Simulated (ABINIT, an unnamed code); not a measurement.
## Sr3AsN (Pm-3m): one start, several treatments of the self-energy

How much does the gap of Sr3AsN (Pm-3m) depend on the approximation to the self-energy?

Calculated with ABINIT 10.8.3; PBEsol and many-body steps on it, plane waves.

### Step 1. The structure

The structure is cubic, space group Pm-3m (No. 221). The conventional cell has a = 5.096 Å, b = 5.096 Å, c = 5.096 Å, α = 90.00°, β = 90.00°, γ = 90.00°. Nearest to Sr lie 2 N at 2.55 Å and 4 As at 3.60 Å and 8 Sr at 3.60 Å. Nearest to As lie 12 Sr at 3.60 Å. N has 6 Sr at 2.55 Å nearest. Farther neighbours and most contacts between anions are not listed.

The cell and positions are those that the Materials Project relaxed with its own functionals (PBE, PBE+U or r2SCAN), kept fixed.

### Step 2. Empty states on the mesh, 2×2×2 mesh, 267 bands

This step: ABINIT 10.8.3; DFT, PBEsol, plane waves, norm-conserving pseudopotentials.

The sums over transitions need many empty states on a uniform mesh; this step solves for them.

run.abi

```
acell 3*1.0 Angstrom
rprim 
  5.095669390000 0.000000000000 0.000000000000
  0.000000000000 5.095669390000 0.000000000000
  0.000000000000 0.000000000000 5.095669390000
ntypat 3
znucl 38 33 7
natom 5
typat 1 1 1 2 3
xred 
  0.000000000000 0.500000000000 0.500000000000
  0.500000000000 0.000000000000 0.500000000000
  0.500000000000 0.500000000000 0.000000000000
  0.000000000000 0.000000000000 0.000000000000
  0.500000000000 0.500000000000 0.500000000000
pp_dirpath "pseudos"
pseudos "Sr.upf, As.upf, N.upf"
ecut 44
ngkpt 2 2 2
nshiftk 1
shiftk 0 0 0
kptopt 1
chksymbreak 0
iscf -2
irdden 1
istwfk *1
nband 267
nbdbuf 24
tolwfr 1e-09
nstep 60
prtvol 0
indata_prefix "in"
outdata_prefix "out"
tmpdata_prefix "tmp"
```

Started as:

```
OMP_NUM_THREADS=1 mpirun -n 4 abinit run.abi > log
```

Numbers of over 12 decimals in the logs are rounded to 6 here.

Output:

```text
.Version 10.8.3 of ABINIT. v10.8.2 released Aug 2026.

 Symmetries : space group Pm -3 m (#221); Bravais cP (primitive cubic)
[... echo of the input left out ...]
== DATASET  1 ==================================================================
-   mpi_nproc: 4, omp_nthreads: 1 (-1 if OMP is not activated)

--- !DatasetInfo
iteration_state: {dtset: 1, }
dimensions: {natom: 5, nkpt: 4, mband: 267, nsppol: 1, nspinor: 1, nspden: 1, mpw: 12533, }
cutoff_energies: {ecut:  44.0, pawecutdg:  -1.0, }
[...]
2.82459    2.82459    2.83108    2.83108    2.83108    2.86775    2.86775    2.86775
   2.87459    2.88066    2.88066    2.88066    2.89557    2.89557    2.91915    2.91915
   2.97184    3.03850    3.09040
 prteigrs : prtvol=0 or 1, do not print more k-points.

== END DATASET(S) ==============================================================
================================================================================

 -outvars: echo values of variables after computation  --------
            nband         267
             nkpt           4
          spgroup         221
 [... the other variables as echoed above ...]

 Calculation completed.
```

Elapsed: 3.5 min, on 4 MPI ranks of AMD EPYC 7R32 (Zen 2), shared host; peak memory 0.63 GiB; 14 min of CPU time.

This step gave:

- gap: 0.4030 eV
- k of the valence top: 0, 0, 0
- k of the conduction bottom: 0, 0, 0
- least direct gap: 0.4030 eV
- k points computed: 4
- lowest point of the top converged band, above the valence top: 69.5428 eV

On this mesh the gap is 0.403 eV.

The density comes from a self-consistent run that is not shown.

### Step 3. Screening, 2×2×2 mesh, 116 bands, screening to 114.3 eV

The RPA dielectric matrix is built and inverted for each q.

This step: RPA screening on PBEsol, plane waves, norm-conserving pseudopotentials.

run.abi: that of step 2 with these lines changed.

```diff
@@ -23,10 +23,11 @@
 chksymbreak 0
-iscf -2
-irdden 1
 istwfk *1
-nband 267
-nbdbuf 24
-tolwfr 1e-09
-nstep 60
-prtvol 0
+occopt 1
+irdwfk 1
+optdriver 3
+nband 116
+ecuteps 4.2
+inclvkb 2
+awtr 1
+symchi 1
 indata_prefix "in"
```

Output:

```text
.Version 10.8.3 of ABINIT. v10.8.2 released Aug 2026.

 Symmetries : space group Pm -3 m (#221); Bravais cP (primitive cubic)
[... echo of the input left out ...]
== DATASET  1 ==================================================================
-   mpi_nproc: 4, omp_nthreads: 1 (-1 if OMP is not activated)

--- !DatasetInfo
iteration_state: {dtset: 1, }
dimensions: {natom: 5, nkpt: 4, mband: 116, nsppol: 1, nspinor: 1, nspden: 1, mpw: 12533, }
cutoff_energies: {ecut:  44.0, pawecutdg:  -1.0, }
electrons: {nelect:   5.80000000E+01, charge:   0.00000000E+00, occopt:   1.00000000E+00, tsmear:   1.00000000E-02, }

 SCREENING: Calculation of the susceptibility and dielectric matrices

 Based on a program developped by R.W. Godby, V. Olevano, G. Onida, and L. Reining.
 Incorporated in ABINIT by V. Olevano, G.-M. Rignanese, and M. Torrent.
.Using double precision arithmetic ; gwpc =  8

[... cell and pseudopotentials left out ...]
--------------------------------------------------------------------------------

 ==== K-mesh for the wavefunctions ====
 Number of points in the irreducible wedge :     4
[... list of points left out ...]
 Together with 48 symmetry operations and time-reversal symmetry
 yields     8 points in the full Brillouin Zone.

 ==== Q-mesh for the screening function ====
 Number of points in the irreducible wedge :     4
[... list of points left out ...]
 Together with 48 symmetry operations and time-reversal symmetry
 yields     8 points in the full Brillouin Zone.

 setmesh: FFT mesh size selected  =    40x   40x   40
          total number of points  =        64000

 vcoul_init : cutoff-mode = AUXILIARY_FUNCTION
 q-points for optical limit:   1
     1)      0.000010    0.000020    0.000030

- screening: taking advantage of time-reversal symmetry
- Maximum band index for partially occupied states nbvw = 29
- Remaining bands to be divided among processors   nbcw = 87
- Number of bands treated by each node ~21

 Number of electrons calculated from density =   58.0000; Expected =   58.0000
 average of density, n =  0.064957
 r_s =    1.5432
 omega_plasma =   24.5850 [eV]

 calculating chi0 at frequencies [eV] :
  1    0.000000E+00    0.000000E+00
  2    0.000000E+00    2.458496E+01

--------------------------------------------------------------------------------
  q-point number  1        q = ( 0.000000, 0.000000, 0.000000) [r.l.u.]
--------------------------------------------------------------------------------
[... chi0 elements left out ...]
 For q-point:  0.000010 0.000020 0.000030
  dielectric constant = 173.3966
  dielectric constant without local fields = 191.5514

  Average fulfillment of the sum rule on Im[epsilon] for q-point    1 :     48.11  [%]
[... wings left out ...]
  q-point number  2        q = ( 0.500000, 0.000000, 0.000000) [r.l.u.]
--------------------------------------------------------------------------------
[... chi0 elements left out ...]
  Average fulfillment of the sum rule on Im[epsilon] for q-point    2 :     54.01  [%]

 [... 2 further q-points ...]
```

It took 36 s on 4 MPI ranks; peak memory 1.7 GiB; 2.4 min of CPU time.

Numbers from this step:

| Item | Value |
| --- | --- |
| ε∞ with local fields, on this mesh, along the program's q direction | 173.4 |
| the same without local fields | 191.6 |
| plasma frequency | 24.59 eV |
| plane waves in the screening matrix | 365 |

Local fields lower ε∞ by 9 %. The value itself is an artefact of the mesh, where one narrow direct gap carries too much weight.

### Step 4. G0W0, Godby-Needs plasmon pole

The self-energy is evaluated for the states that the input lists, and the levels follow from it, in one-shot runs by the linearised quasiparticle equation.

This step: G0W0 on PBEsol, plane waves, norm-conserving pseudopotentials.

run.abi: that of step 3 with these lines changed.

```diff
@@ -26,8 +26,15 @@
 irdwfk 1
-optdriver 3
+optdriver 4
 nband 116
+gwcalctyp 0
+ecutsigx 44
+symsigma 1
+nkptgw 1
+kptgw 
+  0.0000000000 0.0000000000 0.0000000000
+bdgw 
+  27 32
 ecuteps 4.2
-inclvkb 2
-awtr 1
-symchi 1
+irdscr 1
+ppmodel 1
 indata_prefix "in"
```

Output:

```text
.Version 10.8.3 of ABINIT. v10.8.2 released Aug 2026.

 Symmetries : space group Pm -3 m (#221); Bravais cP (primitive cubic)
[... echo of the input left out ...]
== DATASET  1 ==================================================================
-   mpi_nproc: 4, omp_nthreads: 1 (-1 if OMP is not activated)

--- !DatasetInfo
iteration_state: {dtset: 1, }
dimensions: {natom: 5, nkpt: 4, mband: 116, nsppol: 1, nspinor: 1, nspden: 1, mpw: 12533, }
cutoff_energies: {ecut:  44.0, pawecutdg:  -1.0, }
electrons: {nelect:   5.80000000E+01, charge:   0.00000000E+00, occopt:   1.00000000E+00, tsmear:   1.00000000E-02, }

 SIGMA: Calculation of the GW corrections

 Based on a program developped by R.W. Godby, V. Olevano, G. Onida, and L. Reining.
 Incorporated in ABINIT by V. Olevano, G.-M. Rignanese, and M. Torrent.
.Using double precision arithmetic ; gwpc =  8

[... cell and pseudopotentials left out ...]
--------------------------------------------------------------------------------

 ==== K-mesh for the wavefunctions ====
 Number of points in the irreducible wedge :     4
[... list of points left out ...]
 Together with 48 symmetry operations and time-reversal symmetry
 yields     8 points in the full Brillouin Zone.

 ==== Q-mesh for screening function ====
 Number of points in the irreducible wedge :     4
[... list of points left out ...]
 Together with 48 symmetry operations and time-reversal symmetry
 yields     8 points in the full Brillouin Zone.

 vcoul_init : cutoff-mode = AUXILIARY_FUNCTION
 q-points for optical limit:   1
     1)      0.000010    0.000020    0.000030
 setmesh: FFT mesh size selected  =    60x   60x   60
          total number of points  =       216000

 Number of electrons calculated from density =   58.0000; Expected =   58.0000
 average of density, n =  0.064957
 r_s =    1.5432
 omega_plasma =   24.5850 [eV]

 === KS Band Gaps ===
  >>>> For spin  1
   Minimum direct gap =   0.4031 [eV], located at k-point      :   0.0000  0.0000  0.0000
   Fundamental gap    =   0.4031 [eV], Top of valence bands at :   0.0000  0.0000  0.0000
                                       Bottom of conduction at :   0.0000  0.0000  0.0000
 SIGMA fundamental parameters:
 PLASMON POLE MODEL  1
 number of plane-waves for SigmaX                12533
 number of plane-waves for SigmaC and W            365
 number of plane-waves for wavefunctions         12533
 number of bands                                   116
 number of independent spin polarizations            1
 number of spinorial components                      1
 number of k-points in IBZ                           4
 number of q-points in IBZ                           4
 number of symmetry operations                      48
 number of k-points in BZ                            8
 number of q-points in BZ                            8
 number of frequencies for dSigma/dE                 9
 frequency step for dSigma/dE [eV]                0.25
 number of omega for Sigma on real axis              0
 max omega for Sigma on real axis  [eV]           0.00
 zcut for avoiding poles [eV]                     0.10

 EPSILON^-1 parameters (SCR file):
 dimension of the eps^-1 matrix on file            365
 dimension of the eps^-1 matrix used               365
 number of plane-waves for wavefunctions         12533
 number of bands                                   116
 number of q-points in IBZ                           4
 number of frequencies                               2
 number of real frequencies                          1
 number of imag frequencies                          1

 matrix elements of self-energy operator (all in [eV])

 Perturbative Calculation

--- !SelfEnergy_ee
iteration_state: {dtset: 1, }
kpoint     : [   0.000,    0.000,    0.000, ]
spin       : 1
KS_gap     :    0.403
QP_gap     :    0.551
Delta_QP_KS:    0.148
data: !SigmaeeData |
     Band     E0 <VxcDFT>   SigX SigC(E0)      Z dSigC/dE  Sig(E)    E-E0       E
       27   6.452 -15.300 -18.259   3.462   0.750  -0.333 -14.923   0.377   6.829
       28   6.452 -15.300 -18.259   3.462   0.750  -0.333 -14.923   0.377   6.829
       29   6.452 -15.300 -18.259   3.462   0.750  -0.333 -14.923   0.377   6.829
       30   6.855  -9.771  -5.438  -3.678   0.802  -0.247  -9.245   0.525   7.380
       31   6.898  -8.375  -3.998  -3.809   0.807  -0.238  -7.916   0.459   7.357
       32   6.898  -8.375  -3.998  -3.809   0.807  -0.238  -7.916   0.459   7.357

== END DATASET(S) ==============================================================
================================================================================

 -outvars: echo values of variables after computation  --------
           etotal      0.0000000000E+00
            nband         116
             nkpt           4
          spgroup         221
 [... the other variables as echoed above ...]

 Calculation completed.
```

The job ended after 11 s (4 MPI ranks; peak memory 1.3 GiB).

This step gave:

```
G0W0 gap on the points computed              : 0.5280 eV
starting gap on the mesh                     : 0.4030 eV
k of the valence top                         : 0, 0, 0
k of the conduction bottom                   : 0, 0, 0
Z at the valence top                         : 0.75
Z at the conduction bottom                   : 0.807
least direct G0W0 gap on the computed points : 0.5280 eV
```

The gap on the mesh goes from 0.40 eV to 0.53 eV, a correction of +0.12 eV.

### Step 5. G0W0, Engel-Farid plasmon pole

run.abi: that of step 4 with these lines changed.

```diff
@@ -38,3 +38,3 @@
 irdscr 1
-ppmodel 1
+ppmodel 4
 indata_prefix "in"
```

Output:

```text
.Version 10.8.3 of ABINIT. v10.8.2 released Aug 2026.

 Symmetries : space group Pm -3 m (#221); Bravais cP (primitive cubic)
[... echo of the input left out ...]
== DATASET  1 ==================================================================
-   mpi_nproc: 4, omp_nthreads: 1 (-1 if OMP is not activated)

--- !DatasetInfo
iteration_state: {dtset: 1, }
dimensions: {natom: 5, nkpt: 4, mband: 116, nsppol: 1, nspinor: 1, nspden: 1, mpw: 12533, }
cutoff_energies: {ecut:  44.0, pawecutdg:  -1.0, }
electrons: {nelect:   5.80000000E+01, charge:   0.00000000E+00, occopt:   1.00000000E+00, tsmear:   1.00000000E-02, }

 SIGMA: Calculation of the GW corrections

 Based on a program developped by R.W. Godby, V. Olevano, G. Onida, and L. Reining.
 Incorporated in ABINIT by V. Olevano, G.-M. Rignanese, and M. Torrent.
.Using double precision arithmetic ; gwpc =  8

[... cell and pseudopotentials left out ...]
--------------------------------------------------------------------------------

 ==== K-mesh for the wavefunctions ====
 Number of points in the irreducible wedge :     4
[... list of points left out ...]
 Together with 48 symmetry operations and time-reversal symmetry
 yields     8 points in the full Brillouin Zone.

 ==== Q-mesh for screening function ====
 Number of points in the irreducible wedge :     4
[... list of points left out ...]
 Together with 48 symmetry operations and time-reversal symmetry
 yields     8 points in the full Brillouin Zone.

 vcoul_init : cutoff-mode = AUXILIARY_FUNCTION
 q-points for optical limit:   1
     1)      0.000010    0.000020    0.000030
 setmesh: FFT mesh size selected  =    60x   60x   60
          total number of points  =       216000

 Number of electrons calculated from density =   58.0000; Expected =   58.0000
[...]
number of k-points in BZ                            8
 number of q-points in BZ                            8
 number of frequencies for dSigma/dE                 9
 frequency step for dSigma/dE [eV]                0.25
 number of omega for Sigma on real axis              0
 max omega for Sigma on real axis  [eV]           0.00
 zcut for avoiding poles [eV]                     0.10

 EPSILON^-1 parameters (SCR file):
 dimension of the eps^-1 matrix on file            365
 dimension of the eps^-1 matrix used               365
 number of plane-waves for wavefunctions         12533
 number of bands                                   116
 number of q-points in IBZ                           4
 number of frequencies                               2
 number of real frequencies                          1
 number of imag frequencies                          1

 matrix elements of self-energy operator (all in [eV])

 Perturbative Calculation

--- !SelfEnergy_ee
iteration_state: {dtset: 1, }
kpoint     : [   0.000,    0.000,    0.000, ]
spin       : 1
KS_gap     :    0.403
QP_gap     :    0.500
Delta_QP_KS:    0.097
data: !SigmaeeData |
     Band     E0 <VxcDFT>   SigX SigC(E0)      Z dSigC/dE  Sig(E)    E-E0       E
       27   6.452 -15.300 -18.259   3.379   0.761  -0.314 -14.981   0.320   6.772
       28   6.452 -15.300 -18.259   3.379   0.761  -0.314 -14.981   0.320   6.772
       29   6.452 -15.300 -18.259   3.379   0.761  -0.314 -14.981   0.320   6.772
       30   6.855  -9.771  -5.438  -3.813   0.802  -0.247  -9.354   0.417   7.272
       31   6.898  -8.375  -3.998  -3.864   0.805  -0.243  -7.962   0.413   7.311
       32   6.898  -8.375  -3.998  -3.864   0.805  -0.243  -7.962   0.413   7.311

== END DATASET(S) ==============================================================
================================================================================

 -outvars: echo values of variables after computation  --------
           etotal      0.0000000000E+00
            nband         116
             nkpt           4
          spgroup         221
 [... the other variables as echoed above ...]

 Calculation completed.
```

Run time: 9.2 s. Hardware: 4 MPI ranks; peak memory 1.4 GiB; 36 s of CPU time.

This step gave:

```
G0W0 gap on the points computed              : 0.5 eV
starting gap on the mesh                     : 0.4030 eV
k of the valence top                         : 0, 0, 0
k of the conduction bottom                   : 0, 0, 0
Z at the valence top                         : 0.761
Z at the conduction bottom                   : 0.802
least direct G0W0 gap on the computed points : 0.5 eV
```

Against G0W0 in ABINIT (2×2×2 mesh, 116 bands, screening to 114.3 eV, Godby-Needs plasmon pole), the gap moves by −0.028 eV.

[end of part 1 of 2]

[Paths, hosts, dates, memory and timing lines, banners, echoed tables and standing remarks are left out of the program output.]

[Logs are printed without paths, hosts, clocks, repeated set-up lines and the standing remarks that a program may print on its own settings, such as how far it seeks lower states.]

[Runs of the session that timed out or met a known fault of the program may be left out.]

[Hosts, paths, dates, database ids (printed as entryN), source tags and the programs' standing remarks are cut or masked in the printed files.]

[G0W0 gaps are taken among the corrected bands and points alone; a level outside them can change the order at an edge.]

[Where the unnamed code stands beside ABINIT at settings called matched, ABINIT's density can come from a denser mesh and the files from another edition; pairs whose starting gaps differed by over 0.03 eV were left out, so agreement reads better than it is.]
